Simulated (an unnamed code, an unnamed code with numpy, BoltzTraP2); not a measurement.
# Strain and the band edges of NaNiO2, part 2 of 2

What does a small strain do to the gap and valleys of NaNiO2? The cell was relaxed beforehand at this level; its volume lies 0.5 % under that of the starting entry.

unnamed code; DFT PBEsol+U, scalar-relativistic, plane waves, PAW.

So far. Step 5 (Strained cell: uniform, -0.5 %): The pressure is 1.77 GPa.

## Step 10: Strained cell: along z, +0.5 % (continued)

From the run's Fermi level; bands 1 to 39 are filled; both spin channels merged, filled and empty levels each in order. Levels at the listed points:

```csv
k1,k2,k3,band 37 (eV),band 38 (eV),band 39 (eV),band 40 (eV),band 41 (eV),band 42 (eV)
-0.1443,0.1443,0.5,-1.451,-1.124,-0.4946,0.0361,1.869,2.663
-0.1313,-0.3914,-0.0369,-1.744,-1.475,-0.6407,0.14,1.966,2.741
-0.3914,-0.1313,-0.0369,-1.744,-1.475,-0.6407,0.14,1.966,2.741
0,0,0.5,-1.181,-1.169,-0.0811,1.233,2.779,2.79
```

## Step 11: Strained cell: along z, -0.5 %

The cell differs from the one that the last finished run ended in (c 5.601 → 5.552 Å).

input.yaml reads:

```yaml
crystal:
  lattice:
    - [2.6711090118, -1.4257214488, -0.006073194]
    - [2.6711090118, 1.4257214488, -0.006073194]
    - [-1.9741805741, 0.0, 5.1896816237]
  atoms:
    - { symbol: Na, position: [0.5, 0.5, 0.5] }
    - { symbol: Ni, position: [0.0, 0.0, 0.0], spin: 1.17 }
    - { symbol: O, position: [0.2860120509, 0.2860120509, 0.8028739741] }
    - { symbol: O, position: [0.7139879491, 0.7139879491, 0.1971260259] }
kpoints:
  mp_grid: { grid: [12, 12, 6] }
hamiltonian:
  xc: pbesol
  hubbard: { sites: [{ species: Ni, l: d, u_eff: 6.2 }] }
scf:
  occupations: { method: gaussian, width: 0.01 }
  n_extra_bands: 7
output:
  forces: true
  stress: true
  eigenvalues: true
  populations: true
  eigenstates:
    kpoints:
      - [-0.144297977, 0.144297977, 0.5]
      - [-0.131316997, -0.391363753, -0.036902396]
      - [-0.391363753, -0.131316997, -0.036902396]
      - [0.0, 0.0, 0.5]
  write_potential: true
  volumetric_format: npy
magnetization:
  spin_polarized: true
relax:
  adjacent_minimum: "off"
  f_tol: 0.002
  max_steps: 30
```

Command:

```sh
dft run input.yaml --threads 2 --pin off --max-ram 5120MiB --backend cpu --events-out ev --progress --plain --runs-dir out
```

Wall time 34 s (2 threads of AMD EPYC 9R45, shared host); peak memory 0.95 GiB; 66 s of CPU time.

From the run's Fermi level; bands 1 to 39 are filled; both spin channels merged, filled and empty levels each in order. Levels at the listed points:

```
     k1       k2       k3  band 37 (eV)  band 38 (eV)  band 39 (eV)  band 40 (eV)  band 41 (eV)  band 42 (eV)
-0.1443   0.1443      0.5        -1.459        -1.137       -0.4964        0.0455         1.855         2.658
-0.1313  -0.3914  -0.0369         -1.75        -1.471        -0.644        0.1548          1.95         2.728
-0.3914  -0.1313  -0.0369         -1.75        -1.471        -0.644        0.1548          1.95         2.728
      0        0      0.5        -1.203          -1.2       -0.0896         1.244         2.772         2.788
```

## Step 12: Deformation potentials

Levels of different cells share no zero. Differences between bands need none; single edges are taken against the potential at the nuclei.

This step: DFT PBEsol+U, scalar-relativistic, plane waves, PAW (unnamed code with numpy post-processing).

Numbers from this step:

```
modulus for uniform scaling (Voigt)     : 113.1 GPa
conduction volume potential             : -2.901 eV, from the electrostatic potential at the nuclei
valence volume potential                : -1.17 eV, from the electrostatic potential at the nuclei
longitudinal constants                  : 197.3, 255.5, 195.6 GPa, along x, y and z of the run's Cartesian frame, ions relaxed
effective acoustic potentials           : 5.14, 2.97 eV, electrons and holes, as the scattering model takes them: the volume part, with a shear part where a uniaxial potential or b and d were obtained; below cubic symmetry the r.m.s. over the strain directions that were run, each counted once
volume deformation potential of the gap : -1.731 eV, dE_gap/dlnV
```

Central differences at +-0.005; hydro per unit volume strain; mean over a degenerate set; potential at the nuclei: smooth potential under a Gaussian of 0.2 Å, mean over atoms; neither reference gives absolute potentials. Deformation, by row:

```csv
strain,band,point,kx (Å⁻¹),ky (Å⁻¹),kz (Å⁻¹),"dE/d(strain), from the electrostatic potential at the nuclei (eV)",the same from the deepest semicore band (eV),lowest branch less the mean (eV),highest branch less the mean (eV)
hydro,conduction,"(0.14,-0.14,-0.5)",-0.001,0.636,-0.603,-2.901,-,-,-
hydro,conduction,"(0.13,0.39,0.04)",-0.615,-0.573,-0.277,-3.041,-,-,-
hydro,valence,A,-0.001,0,-0.603,-1.17,-,-,-
xx,conduction,"(0.14,-0.14,-0.5)",-0.001,0.636,-0.603,-0.174,-,-,-
xx,conduction,"(0.13,0.39,0.04)",-0.615,-0.573,-0.277,-0.437,-,-,-
xx,valence,A,-0.001,0,-0.603,-4.732,-,-,-
yy,conduction,"(0.14,-0.14,-0.5)",-0.001,0.636,-0.603,-8.904,-,-,-
yy,conduction,"(0.13,0.39,0.04)",-0.615,-0.573,-0.277,-8.553,-,-,-
yy,valence,A,-0.001,0,-0.603,-0.47,-,-,-
zz,conduction,"(0.14,-0.14,-0.5)",-0.001,0.636,-0.603,0.163,-,-,-
zz,conduction,"(0.13,0.39,0.04)",-0.615,-0.573,-0.277,-0.371,-,-,-
zz,valence,A,-0.001,0,-0.603,1.956,-,-,-
```

One per cent more volume, by uniform scaling, moves the gap of 0.13 eV by -17 meV.

## Step 13: What came out

```
modulus for uniform scaling (Voigt)     : 113.1 GPa
conduction volume potential             : -2.901 eV, from the electrostatic potential at the nuclei
valence volume potential                : -1.17 eV, from the electrostatic potential at the nuclei
longitudinal constants                  : 197.3, 255.5, 195.6 GPa, along x, y and z of the run's Cartesian frame, ions relaxed
effective acoustic potentials           : 5.14, 2.97 eV, electrons and holes, as the scattering model takes them: the volume part, with a shear part where a uniaxial potential or b and d were obtained; below cubic symmetry the r.m.s. over the strain directions that were run, each counted once
volume deformation potential of the gap : -1.731 eV, dE_gap/dlnV
```

**Reading.** The gap changes by -1.73 eV per unit of uniform volume strain; no pressure coefficient is given, since the simple scheme used here fails for monoclinic and triclinic cells, for very soft cells and where levels near the edge can cross. Uniform shrinking of the cell opens the gap. Differences between bands need no reference. Shifts of a single edge depend on the reference, and the one used here is not absolute. The cell carries a net moment that comes from the starting order; the ground state may order otherwise, with other bands. Heavy hole masses rest on level differences of a few meV, which the changing plane-wave count disturbs at this cutoff; they can be off by a quarter. With a net moment the two band edges can belong to opposite spins, so this gap need not be an optical one.

[Launcher and loader lines and one remark on files are left out of these logs.]

[Logs are printed without paths, hosts, clocks, repeated set-up lines and the standing remarks that a program may print on its own settings, such as how far it seeks lower states.]

[Hosts, paths, dates, database ids (printed as entryN), source tags and the programs' standing remarks are cut or masked in the printed files.]
